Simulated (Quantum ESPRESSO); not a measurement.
# Collinear magnetic orders of Pr3AlN with Quantum ESPRESSO

Does Pr3AlN prefer parallel or opposed moments, or none?

Program: Quantum ESPRESSO 7.5. Level of theory: PBE with U = 4.8 eV on Pr f (atomic projectors); plane waves with SSSP 1.3 efficiency PBE potentials, no spin-orbit coupling. Results are calculated unless marked as measured.

### 1. The starting structure

Symmetry: Pm-3m, No. 221, cubic system. The conventional cell has a = 5.042 Å, b = 5.042 Å, c = 5.042 Å, α = 90.00°, β = 90.00°, γ = 90.00°. Nearest to Pr lie 2 N at 2.52 Å. Nearest to Al lie 12 Pr at 3.57 Å. N has 6 Pr at 2.52 Å nearest. Farther neighbours and most contacts between anions are not listed.

Structure file:

```cif
data_structure
_symmetry_space_group_name_H-M 'Pm-3m'
_symmetry_Int_Tables_number 221
_cell_length_a 5.0424
_cell_length_b 5.0424
_cell_length_c 5.0424
_cell_angle_alpha 90.000
_cell_angle_beta 90.000
_cell_angle_gamma 90.000
_cell_volume 128.21
loop_
_atom_site_label
_atom_site_type_symbol
_atom_site_symmetry_multiplicity
_atom_site_Wyckoff_symbol
_atom_site_fract_x
_atom_site_fract_y
_atom_site_fract_z
_atom_site_occupancy
Pr1 Pr 3 c 0.50000 0.50000 0.00000 1
Al1 Al 1 a 0.00000 0.00000 0.00000 1
N1 N 1 b 0.50000 0.50000 0.50000 1
```

The cell comes from Materials Project 2023-11-01, a database of computed structures, and need not be the stable phase.

### 2. Start 1: ferro +++

The signs are those of the starting moments on the seeded atoms, the atoms that are given a moment.

pw.in reads:

```
&CONTROL
  calculation = 'scf'
  prefix = 'pwscf'
  outdir = './tmp'
  pseudo_dir = './pseudo'
  disk_io = 'nowf'
/
&SYSTEM
  ibrav = 0
  nat = 5
  ntyp = 3
  ecutwfc = 60
  ecutrho = 480
  nbnd = 36
  occupations = 'smearing'
  smearing = 'fd'
  degauss = 0.00073499
  nspin = 2
  starting_magnetization(1) = 0.1538
  starting_magnetization(2) = 0
  starting_magnetization(3) = 0
/
&ELECTRONS
  conv_thr = 1d-08
  electron_maxstep = 150
  mixing_beta = 0.3
/
ATOMIC_SPECIES
Pr    140.9077 Pr.paw.z_13.atompaw.wentzcovitch.v1.2.upf
Al     26.9815 Al.pbe-n-kjpaw_psl.1.0.0.UPF
N      14.0070 N.pbe-n-radius_5.UPF
CELL_PARAMETERS angstrom
   5.0424066000    0.0000000000    0.0000000000
   0.0000000000    5.0424066000    0.0000000000
   0.0000000000    0.0000000000    5.0424066000
ATOMIC_POSITIONS crystal
Pr      0.5000000000    0.5000000000    0.0000000000
Pr      0.5000000000    0.0000000000    0.5000000000
Pr      0.0000000000    0.5000000000    0.5000000000
Al      0.0000000000    0.0000000000    0.0000000000
N       0.5000000000    0.5000000000    0.5000000000
K_POINTS automatic
6 6 6 0 0 0
HUBBARD {atomic}
U Pr-4f 4.8000
```

On the command line:

```console
$ OMP_NUM_THREADS=1 mpirun -n 4 pw.x -nk 4 -in pw.in > pw.out
```

What it wrote:

```text
Program PWSCF v.7.5 starts

     file Pr.paw.z_13.atompaw.wentzcovitch.v1.2.upf: wavefunction(s)  6S 0P 5D 0D 0F renormalized
     file Al.pbe-n-kjpaw_psl.1.0.0.UPF: wavefunction(s)  3S 3P renormalized
     Message from routine setup:
     using ibrav=0 with symmetry is DISCOURAGED, use correct ibrav instead

     K-points division:     npool     =       4
     Subspace diagonalization in iterative solution of the eigenvalue problem:

     G-vector sticks info
     --------------------
     sticks:   dense  smooth     PW     G-vecs:    dense   smooth      PW
     Sum        3457    1741    497               153411    54339    8385

     Using Slab Decomposition

     bravais-lattice index     =            0
     lattice parameter (alat)  =       9.5288  a.u.
     unit-cell volume          =     865.1874 (a.u.)^3
     number of atoms/cell      =            5
     number of atomic types    =            3
     number of electrons       =        47.00
     number of Kohn-Sham states=           36
     kinetic-energy cutoff     =      60.0000  Ry
     charge density cutoff     =     480.0000  Ry
     scf convergence threshold =      1.0E-08
     mixing beta               =       0.3000
     number of iterations used =            8  plain     mixing
     Exchange-correlation= PBE
                           (   1   4   3   4   0   0   0)
     Hubbard projectors: atomic
     Hubbard parameters of DFT+U (Dudarev formulation) in eV:
     U(Pr-4f) =  4.8000

     Internal variables: lda_plus_u =T, lda_plus_u_kind = 0

     Internal variables: orbital_resolved =F, hub_pot_fix =F, apply_U = F

     celldm(1)=   9.528767  celldm(2)=   0.000000  celldm(3)=   0.000000
     celldm(4)=   0.000000  celldm(5)=   0.000000  celldm(6)=   0.000000

     crystal axes: (cart. coord. in units of alat)
               a(1) = (   1.000000   0.000000   0.000000 )
               a(2) = (   0.000000   1.000000   0.000000 )
               a(3) = (   0.000000   0.000000   1.000000 )

     reciprocal axes: (cart. coord. in units 2 pi/alat)
               b(1) = (  1.000000  0.000000  0.000000 )
               b(2) = (  0.000000  1.000000  0.000000 )
               b(3) = (  0.000000  0.000000  1.000000 )

     PseudoPot. # 1 for Pr read from file:
     Pr.paw.z_13.atompaw.wentzcovitch.v1.2.upf
     Pseudo is Projector augmented-wave + core cor, Zval = 13.0
     Generated using ATOMPAW code
     Shape of augmentation charge: BESSEL
     Using radial grid of 1103 points,  8 beta functions with:
                l(1) =   0
                l(2) =   0
                l(3) =   1
                l(4) =   1
                l(5) =   2
                l(6) =   2
                l(7) =   3
                l(8) =   3
     Q(r) pseudized with 0 coefficients

     PseudoPot. # 2 for Al read from file:
     Al.pbe-n-kjpaw_psl.1.0.0.UPF
     Pseudo is Projector augmented-wave + core cor, Zval =  3.0
     Generated using "atomic" code by A. Dal Corso  v.5.1
     Shape of augmentation charge: PSQ
     Using radial grid of 1135 points,  6 beta functions with:
                l(1) =   0
                l(2) =   0
                l(3) =   1
                l(4) =   1
                l(5) =   2
                l(6) =   2
     Q(r) pseudized with 0 coefficients

     PseudoPot. # 3 for N  read from file:
     N.pbe-n-radius_5.UPF
     Pseudo is Ultrasoft + core correction, Zval =  5.0
     Generated using "atomic" code by A. Dal Corso  v.5.1
     Using radial grid of 1085 points,  4 beta functions with:
                l(1) =   0
                l(2) =   0
                l(3) =   1
                l(4) =   1
     Q(r) pseudized with 0 coefficients

     atomic species   valence    mass     pseudopotential
     Pr               13.00   140.90770     Pr( 1.00)
     Al                3.00    26.98150     Al( 1.00)
     N                 5.00    14.00700     N ( 1.00)

     Starting magnetic structure
     atomic species   magnetization
     Pr              0.154
     Al              0.000
     N               0.000

     48 Sym. Ops., with inversion, found

   Cartesian axes

     site n.     atom                  positions (alat units)
         1        Pr     tau(   1) = (   0.5000000   0.5000000   0.0000000  )
         2        Pr     tau(   2) = (   0.5000000   0.0000000   0.5000000  )
         3        Pr     tau(   3) = (   0.0000000   0.5000000   0.5000000  )
         4        Al     tau(   4) = (   0.0000000   0.0000000   0.0000000  )
         5        N      tau(   5) = (   0.5000000   0.5000000   0.5000000  )

     number of k points=    20  Fermi-Dirac smearing, width (Ry)=  0.0007
                       cart. coord. in units 2pi/alat
        k(    1) = (   0.0000000   0.0000000   0.0000000), wk =   0.0046296
        k(    2) = (   0.0000000   0.0000000   0.1666667), wk =   0.0277778
        k(    3) = (   0.0000000   0.0000000   0.3333333), wk =   0.0277778
        k(    4) = (   0.0000000   0.0000000  -0.5000000), wk =   0.0138889
        k(    5) = (   0.0000000   0.1666667   0.1666667), wk =   0.0555556
        [... 15 further k-points ...]

     Dense  grid:   153411 G-vectors     FFT dimensions: (  72,  72,  72)

     Smooth grid:    54339 G-vectors     FFT dimensions: (  48,  48,  48)

     Generating pointlists ...
     new r_m :   0.2063 (alat units)  1.9653 (a.u.) for type    1
     new r_m :   0.2917 (alat units)  2.7794 (a.u.) for type    2
     new r_m :   0.2063 (alat units)  1.9653 (a.u.) for type    3

     Initial potential from superposition of free atoms

     starting charge      46.9755, renormalised to      47.0000

     STARTING HUBBARD OCCUPATIONS:

     =================== HUBBARD OCCUPATIONS ===================
     ------------------------ ATOM    1 ------------------------
     Tr[ns(  1)] (up, down, total) =   2.00000  0.00000  2.00000
     Atomic magnetic moment for atom   1 =   2.00000
     [... lines left out ...]
     ------------------------ ATOM    2 ------------------------
     Tr[ns(  2)] (up, down, total) =   2.00000  0.00000  2.00000
     Atomic magnetic moment for atom   2 =   2.00000
     [... lines left out ...]
     ------------------------ ATOM    3 ------------------------
     Tr[ns(  3)] (up, down, total) =   2.00000  0.00000  2.00000
     Atomic magnetic moment for atom   3 =   2.00000
     [... lines left out ...]
     Number of occupied Hubbard levels =    6.0000

     Atomic wfc used for Hubbard projectors are NOT orthogonalized

     Starting wfcs are  104 randomized atomic wfcs
     Checking if some PAW data can be deallocated...

     Self-consistent Calculation

     iteration #  1     ecut=    60.00 Ry     beta= 0.30
     Davidson diagonalization with overlap
     ethr =  1.00E-02,  avg # of iterations =  1.4

     =================== HUBBARD OCCUPATIONS ===================
     ------------------------ ATOM    1 ------------------------
     Tr[ns(  1)] (up, down, total) =   1.25289  0.05501  1.30790
     Atomic magnetic moment for atom   1 =   1.19788
     [... lines left out ...]
     ------------------------ ATOM    2 ------------------------
     Tr[ns(  2)] (up, down, total) =   1.25289  0.05501  1.30790
     Atomic magnetic moment for atom   2 =   1.19788
     [... lines left out ...]
     ------------------------ ATOM    3 ------------------------
     Tr[ns(  3)] (up, down, total) =   1.25289  0.05501  1.30790
     Atomic magnetic moment for atom   3 =   1.19788
     [... lines left out ...]
     Number of occupied Hubbard levels =    3.9237

     total energy              =   -1583.27798989 Ry
     estimated scf accuracy    <       2.24925057 Ry

     total magnetization       =     4.96 Bohr mag/cell
     absolute magnetization    =     5.07 Bohr mag/cell

     iteration #  2     ecut=    60.00 Ry     beta= 0.30
     Davidson diagonalization with overlap
     ethr =  4.79E-03,  avg # of iterations =  4.4

     total energy              =   -1583.08438841 Ry
     estimated scf accuracy    <      10.83847019 Ry

     total magnetization       =    13.56 Bohr mag/cell
     absolute magnetization    =    13.71 Bohr mag/cell

     iteration #  3     ecut=    60.00 Ry     beta= 0.30
     Davidson diagonalization with overlap
     ethr =  4.79E-03,  avg # of iterations =  1.9

     total energy              =   -1584.15586607 Ry
     estimated scf accuracy    <       0.35204489 Ry

     total magnetization       =     5.88 Bohr mag/cell
     absolute magnetization    =     6.57 Bohr mag/cell

     [... further iterations left out ...]

     iteration # 30     ecut=    60.00 Ry     beta= 0.30
     Davidson diagonalization with overlap
     ethr =  3.04E-09,  avg # of iterations =  5.9

     total energy              =   -1584.58011066 Ry
     estimated scf accuracy    <       0.00000036 Ry

     total magnetization       =     7.26 Bohr mag/cell
     absolute magnetization    =     8.00 Bohr mag/cell

     iteration # 31     ecut=    60.00 Ry     beta= 0.30
     Davidson diagonalization with overlap
     ethr =  7.58E-10,  avg # of iterations =  4.6

     total energy              =   -1584.58011095 Ry
     estimated scf accuracy    <       0.00000026 Ry

     total magnetization       =     7.26 Bohr mag/cell
     absolute magnetization    =     8.00 Bohr mag/cell

     iteration # 32     ecut=    60.00 Ry     beta= 0.30
     Davidson diagonalization with overlap
     ethr =  5.49E-10,  avg # of iterations =  1.9

     total energy              =   -1584.58011100 Ry
     estimated scf accuracy    <       0.00000003 Ry

     total magnetization       =     7.26 Bohr mag/cell
     absolute magnetization    =     8.00 Bohr mag/cell

     iteration # 33     ecut=    60.00 Ry     beta= 0.30
     Davidson diagonalization with overlap
     ethr =  6.44E-11,  avg # of iterations =  7.0

     Magnetic moment per site  (integrated on atomic sphere of radius R)
     atom   1 (R=0.206)  charge=  9.0695  magn=  2.2010
     atom   2 (R=0.206)  charge=  9.0695  magn=  2.2010
     atom   3 (R=0.206)  charge=  9.0695  magn=  2.2010
     atom   4 (R=0.292)  charge=  2.6314  magn= -0.1247
     atom   5 (R=0.206)  charge=  5.3935  magn= -0.1882

     End of self-consistent calculation

     =================== HUBBARD OCCUPATIONS ===================
     ------------------------ ATOM    1 ------------------------
     Tr[ns(  1)] (up, down, total) =   2.35013  0.04395  2.39408
     Atomic magnetic moment for atom   1 =   2.30618
     [... lines left out ...]
     ------------------------ ATOM    2 ------------------------
     Tr[ns(  2)] (up, down, total) =   2.35013  0.04395  2.39408
     Atomic magnetic moment for atom   2 =   2.30618
     [... lines left out ...]
     ------------------------ ATOM    3 ------------------------
     Tr[ns(  3)] (up, down, total) =   2.35013  0.04395  2.39408
     Atomic magnetic moment for atom   3 =   2.30618
     [... lines left out ...]
     Number of occupied Hubbard levels =    7.1823

     [... lines left out ...]
     the Fermi energy is    10.5121 ev

!    total energy              =   -1584.58011105 Ry
     estimated scf accuracy    <          6.6E-09 Ry
     smearing contrib. (-TS)   =      -0.00036613 Ry
     internal energy E=F+TS    =   -1584.57974492 Ry

     The total energy is F=E-TS. E is the sum of the following terms:
     one-electron contribution =     -75.22935383 Ry
     hartree contribution      =      71.96937414 Ry
     xc contribution           =     -44.54776445 Ry
     ewald contribution        =    -243.83389457 Ry
     Hubbard energy            =       0.28612408 Ry
     one-center paw contrib.   =   -1293.22423029 Ry

     total magnetization       =     7.26 Bohr mag/cell
     absolute magnetization    =     8.00 Bohr mag/cell

     convergence has been achieved in  33 iterations

=------------------------------------------------------------------------------=
   JOB DONE.
=------------------------------------------------------------------------------=
```

The job ended after 5.5 min (4 MPI ranks of Arm Neoverse V1, shared host; peak memory 2.2 GiB).

Spin moment in the atom's sphere by atom:

| atom | spin moment in the atom's sphere (μB) |
| --- | --- |
| Pr1 | 2.20 |
| Pr2 | 2.20 |
| Pr3 | 2.20 |
| Al4 | -0.12 |
| N5 | -0.19 |

This step gave:

```yaml
smearing_term_ts: 0.004981 eV
magnetization: 7.259 μB
absolute_magnetization: 8.002 μB
final_state: ferromagnetic
```

[end of part 1 of 2]

[Logs and program files are shortened in this print: banners, set-up blocks, solver, clock and traceback lines can be left out without a mark of their own.]

[Logs are printed without paths, hosts, clocks, repeated set-up lines and the standing remarks that a program may print on its own settings, such as how far it seeks lower states.]

[Hosts, paths, dates, database ids (printed as entryN), source tags and the programs' standing remarks are cut or masked in the printed files.]

[Where a cell is said to come from a database of computed structures, the database is the Materials Project.]
